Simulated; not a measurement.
# Optical spectrum of MoSeS (model structure), level by level

Settings are changed, step by step, from a base run on MoSeS (model structure). The cell was made here by substitution or stacking, whether or not such a phase is known.

Main program and level: unnamed code; DFT, PBE, plane-wave PAW, default files, scalar-relativistic, independent-particle optical response without local fields.

## Step 1: The starting structure

The cell holds 3 atoms: 1 Mo, 1 Se and 1 S. Cell: a = 3.289 Å, b = 3.289 Å, c = 30.142 Å, α = 90.0°, β = 90.0°, γ = 60.0°. The S of the upper face replaced by Se in a single layer of MoS2. Vacuum lies along c. The height across the vacuum is the one that the program set for its solve, not the one typed.

## Step 2: Relaxation

Spectra hang on bond lengths, so the cell is first brought to its minimum.

This step: DFT, PBE, plane-wave PAW, default files, scalar-relativistic, relaxation.

Input file input.yaml:

```yaml
crystal:
  lattice:
    - [3.28860577, 0.0, 0.0]
    - [1.64430288, 2.84801614, 0.0]
    - [0.0, 0.0, 19.05749833]
  atoms:
    - { symbol: Mo, position: [0.33333333, 0.33333333, 0.5] }
    - { symbol: Se, position: [0.66666667, 0.66666667, 0.58319284] }
    - { symbol: S, position: [0.0, 0.0, 0.41680716] }
  periodic: [true, true, false]
kpoints:
  mp_grid: { grid: [9, 9, 1] }
scf:
  occupations: { method: fermi_dirac, width: 0.05 }
hamiltonian:
  xc: pbe
  pseudopotentials: { kind: paw }
output:
  forces: true
  stress: true
relax:
  f_tol: 0.02
  max_steps: 50
  cell: {}
```

The run is started by

```console
$ dft run input.yaml --threads 4 --pin off --max-ram 8192MiB --backend cpu --events-out ev --progress --plain --runs-dir out
```

Numbers of over 12 decimals in the logs are rounded to 6 here.

Log:

```text
[...]
F+E_penalty+E_count = -11328.76611406 eV   max|allowed force component| = 1.692e-2 eV/Å   (the final SCF, on the basis selected at the relaxed cell)
  cell:  # Å, volume = 271.4290 Å³
    - [3.224618, 2.830582665451225e-9, 0]
    - [1.612309, 2.792601, 0]
    - [0, 0, 30.141790]
  atoms:
    - { symbol: Mo, position: [0.333333, 0.333333, 0.313492] }
    - { symbol: Se, position: [0.666667, 0.666667, 0.372588] }
    - { symbol: S, position: [0, -4.1310962104489853e-19, 0.262313] }
[key lines of the parts left out:]
SCF converged after 6 iterations
Free energy (F): -11328.766114 eV
Fermi energy:    -4.801484 eV
P = ½ c Tr σ = -0.0359 N/m
```

The job ended after 7.7 s (4 threads of Intel Xeon Platinum 8375C at 2.90GHz (Ice Lake), shared host; peak memory 0.64 GiB; 28 s of CPU time).

With the open boundary the program solves in a cell lengthened to 30.1 Å along the normal; volumes below are of that cell.

Step by step:

```csv
step,energy less that of the first step (eV),largest force component (eV/Å),volume (Å³)
1,0.0000,2.4761,282.31
2,-0.1694,0.4768,275.29
3,-0.1812,0.3274,271.87
4,-0.1850,0.0170,271.43
5*,-0.1847,0.0169,271.43
```

Relaxation steps marked * repeat the geometry before them on a plane-wave basis chosen anew for their cell, so energy and pressure can jump there.

The run keeps the 6 symmetry operations that it works with, so distortions that break them were not tested.

```csv
cell as run,before,after,change
a (Å),3.289,3.225,-1.9 %
b (Å),3.289,3.225,-1.9 %
```

The atoms that moved most (Å, along periodic axes as changes of fractional coordinates times the final cell, across vacuum about the mean position):

```csv
atom,dx,dy,dz,length
Se2,0.000,0.000,0.116,0.116
Mo1,0.000,0.000,-0.080,0.080
S3,0.000,0.000,-0.037,0.037
```

The relaxed structure:

```xyz
3
Lattice="3.2246 0.0000 0.0000 1.6123 2.7926 0.0000 0.0000 0.0000 30.1418" Properties=species:S:1:pos:R:3
Mo    1.6123    0.9309    9.4492
Se    3.2246    1.8617   11.2305
S     0.0000    0.0000    7.9066
```

The relaxation ends with a largest force component of 0.017 eV/Å.

## Step 3: Spectrum

The spectrum is a sum over vertical transitions between filled and empty bands at the fixed density, so many empty bands are needed.

This step: DFT, PBE, plane-wave PAW, default files, scalar-relativistic, independent-particle optical response without local fields.

Input file input.yaml:

```yaml
crystal:
  lattice:
    - [3.2246179832, 2.8e-09, 0.0]
    - [1.6123089892, 2.7926010924, 0.0]
    - [0.0, 0.0, 30.1417896375]
  atoms:
    - { symbol: Mo, position: [0.3333333333, 0.3333333333, 0.3134917205] }
    - { symbol: Se, position: [0.6666666667, 0.6666666667, 0.3725875172] }
    - { symbol: S, position: [0.0, 0.0, 0.2623132711] }
  periodic: [true, true, false]
kpoints:
  mp_grid: { grid: [12, 12, 1] }
scf:
  occupations: { method: fermi_dirac, width: 0.1 }
hamiltonian:
  xc: pbe
  pseudopotentials: { kind: paw }
output:
  optics:
    e_range: [0, 12]
    de: 0.05
    sigma: 0.1
    drude_damping: 0.03
    nscf_kmesh: { grid: [24, 24, 1] }
    bands: { spectra_wanted_up_to: 12 }
```

Log:

```text
[...]
Crystal: 3 atoms, lattice volume = 271.429 Å³
Basis set: ecut = 420 eV, 5369 PW (Γ)
Bands: 22, of which v1, the nominal top of the filled ones, is band 18 counted from 1 (17 counted from 0)
[...]
k-points: 19 of 144 (time reversal used)
[...]
SCF 1 converged in 10 iterations: F = -11328.773338 eV  dr2 = 2.32e-12
[...]
SCF converged after 10 iterations
Free energy (F): -11328.773338 eV
[...]
Fermi energy:    -4.856239 eV
[...]
(head of the table of spectra)
# intraband_term = drude
# n_periodic_directions = 2
# eps1_interband_at_0(xx yy zz xy xz yz) = 24.327338 24.327338 2.893916 -0.000000 0.000000 -0.000000
# eps1_interband_at_0_completed(xx yy zz) = 24.341515 24.341515 2.907411
# k_sum = mesh_cells
# eps2_relative_error = 0.0021
# drude_weight_relative_error = 0.0106
# eps1_interband_at_0_relative_error = 0.0061
# f_sum_interband_n_eff(xx yy zz) = 20.639445 20.639445 21.087783
# f_sum_interband_n_eff_momentum_only(xx yy zz) = 20.392404 20.392404 20.754148
# fermi_ev = -4.844873
# fermi_mp_grid = 24 24 1
# fermi_mp_shift = 0 0 0
# occupation_method = fermi_dirac
# smearing_width_ev = 1e-1
# drude_damping_ev = 3e-2
# drude_plasma_energy_squared_ev2(xx yy zz xy xz yz) = 1.618641 1.618641 0.000000 0.000000 0.000000 0.000000
# drude_plasma_energy_ev(xx yy zz) = 1.272258 1.272258 0.000000
# f_sum_intraband_n_eff(xx yy zz) = 0.318634 0.318634 0.000000
# f_sum_n_eff(xx yy zz) = 20.958079 20.958079 21.087783 of n_electrons = 36.000000
```

Elapsed: 58 s, on 4 threads; peak memory 2.2 GiB; 3.8 min of CPU time.

Numbers from this step:

- strongest absorbance peak: 5.347 eV
- peak absorbance: 18.22 %
- bands summed: 67
- spectra valid up to: 20.30 eV
- program's estimate of the k-sum error in Im epsilon: 0.21 %
- electrons in the f-sum: 20.96

The absorbance of the free sheet, E ∥ x or y has structure finer than the step of the table below, so its rows give means over 0.5 eV, whole bins alone (the curve runs from 0.3 to 12 eV). Peaks (eV: height): 1.50: 15.3, 3.95: 11.5, 4.40: 17.5, 5.35: 18.2, 7.00: 13.8, 9.05: 17.1, 10.80: 16.4.

The absorbance of the free sheet, E ∥ x or y by photon energy; means over each step:

```csv
photon energy (eV),"absorbance of the free sheet, E ∥ x or y (%)"
1.0,9.07
1.5,14.0
2.0,10.7
2.5,7.54
3.0,7.28
3.5,8.76
4.0,10.5
4.5,15.2
5.0,13.0
5.5,15.6
6.0,11.0
6.5,9.06
7.0,9.96
7.5,6.90
8.0,6.67
8.5,7.28
9.0,14.1
9.5,11.0
10.0,13.0
10.5,15.0
11.0,15.2
11.5,12.5
```

## Step 4: Functional PBEsol

Another local or semilocal functional on the same cell shows how much of the result is the choice of functional.

This step: DFT, PBEsol, plane-wave PAW, default files, scalar-relativistic, independent-particle optical response without local fields.

input.yaml: that of step 3 with these lines changed.

```diff
@@ -15,3 +15,3 @@
 hamiltonian:
-  xc: pbe
+  xc: pbesol
   pseudopotentials: { kind: paw }
```

Log:

```text
[...]
Crystal: 3 atoms, lattice volume = 271.429 Å³
Basis set: ecut = 420 eV, 5369 PW (Γ)
Bands: 22, of which v1, the nominal top of the filled ones, is band 18 counted from 1 (17 counted from 0)
[...]
k-points: 19 of 144 (time reversal used)
[...]
SCF 1 converged in 10 iterations: F = -11208.288551 eV  dr2 = 6.68e-12
[...]
SCF converged after 10 iterations
Free energy (F): -11208.288551 eV
[...]
Fermi energy:    -4.908852 eV
[...]
(head of the table of spectra)
# intraband_term = drude
# n_periodic_directions = 2
[...]
# eps1_interband_at_0_completed(xx yy zz) = 24.223626 24.223626 2.909746
# k_sum = mesh_cells
# eps2_relative_error = 0.0021
# drude_weight_relative_error = 0.0110
# eps1_interband_at_0_relative_error = 0.0060
# f_sum_interband_n_eff(xx yy zz) = 20.627155 20.627155 21.076239
# f_sum_interband_n_eff_momentum_only(xx yy zz) = 20.397549 20.397549 20.764657
# fermi_ev = -4.897365
# fermi_mp_grid = 24 24 1
# fermi_mp_shift = 0 0 0
# occupation_method = fermi_dirac
# smearing_width_ev = 1e-1
# drude_damping_ev = 3e-2
[...]
# drude_plasma_energy_ev(xx yy zz) = 1.270271 1.270271 0.000000
# f_sum_intraband_n_eff(xx yy zz) = 0.317640 0.317640 0.000000
# f_sum_n_eff(xx yy zz) = 20.944795 20.944795 21.076239 of n_electrons = 36.000000
```

Run time: 66 s. Hardware: 4 threads; peak memory 2.2 GiB; 4.2 min of CPU time.

Read-outs, printed or worked out from the files:

* strongest absorbance peak: 5.334 eV
* peak absorbance: 18.15 %
* bands summed: 66
* spectra valid up to: 19.92 eV
* electrons in the f-sum: 20.94

The absorbance of the free sheet has structure finer than the step of the table below, so its rows give means over 0.25 eV, whole bins alone (the curve runs from 0.3 to 12 eV). Peaks (eV: height): base run 1.500: 15.3, 3.950: 11.5, 4.400: 17.5, 5.350: 18.2, 7.000: 13.8, 9.050: 17.1, 10.800: 16.4; functional PBEsol 1.500: 15.4, 3.950: 11.6, 4.400: 17.4, 5.350: 18.1, 6.950: 14.6, 9.100: 17.3, 10.750: 16.2.

The runs together. Absorbance of the free sheet against photon energy; means over each step:

```
photon energy (eV)  base run (%)  functional PBEsol (%)
              0.50          6.33                   6.41
              0.75          6.36                   6.41
              1.00          8.32                   8.14
              1.25          13.9                   13.7
              1.50          14.7                   14.8
              1.75          11.4                   11.8
              2.00          10.9                   11.2
              2.25          10.1                   10.3
              2.50          7.07                   7.27
              2.75          6.53                   6.58
              3.00          7.12                   7.12
              3.25          8.82                   8.97
              3.50          8.29                   8.43
              3.75          9.51                   9.60
              4.00          10.8                   11.0
              4.25          12.7                   13.3
              4.50          16.3                   16.3
              4.75          12.1                   12.1
              5.00          12.9                   12.9
              5.25          16.2                   16.3
              5.50          15.6                   15.1
              5.75          13.1                   13.2
              6.00          11.1                   11.3
              6.25          9.00                   9.16
              6.50          9.08                   9.59
              6.75          8.70                   9.45
              7.00          11.6                   12.0
              7.25          7.96                   7.69
              7.50          5.93                   5.92
              7.75          8.46                   8.41
              8.00          6.26                   6.56
              8.25          5.84                   6.09
              8.50          6.47                   6.99
              8.75          11.4                   11.9
              9.00          15.4                   15.3
              9.25          12.0                   12.6
              9.50          10.7                   10.8
              9.75          11.7                   12.0
             10.00          12.8                   13.2
             10.25          15.0                   14.8
             10.50          14.5                   14.8
             10.75          16.1                   16.0
             11.00          15.4                   14.9
             11.25          13.3                   12.7
             11.50          12.4                   12.4
             11.75          12.4                   12.0
```

The strongest peak goes from 5.35 to 5.33 eV, at about the same cost.

## Step 5: What came out

| Quantity | Value |
| --- | --- |
| strongest absorbance peak | 5.35 eV |
| peak absorbance | 18.2 % |

In words: In the base run the highest peak of the absorbance, the carriers’ rise at the lowest energies apart, is 18.2 % of normally incident light, at 5.35 eV (E ∥ x, up to 12 eV). The carriers' damping of 0.03 eV is typed, not computed; it shapes the response at the lowest energies. The run has no spin polarisation; magnetic order or correlation, untested here, could change the spectrum. In the base run the cell is 30.1 Å high, and the in-plane polarisability is (ε − 1) times that height over 4π; a run in another cell uses its own height. Bands touch or overlap by little at this level, so the carriers are few and their weight hangs on smearing, mesh and functional. The Fermi-Dirac width of 0.1 eV acts as an electron temperature of 1200 K in the carriers' term. Besides steps told in other documents, this task had 1 step that the program refused or didn't finish; those not told in a step above aren't shown.

[Logs are printed without paths, hosts, clocks, repeated set-up lines and the standing remarks that a program may print on its own settings, such as how far it seeks lower states.]

[Hosts, paths, dates, database ids (printed as entryN), source tags and the programs' standing remarks are cut or masked in the printed files.]
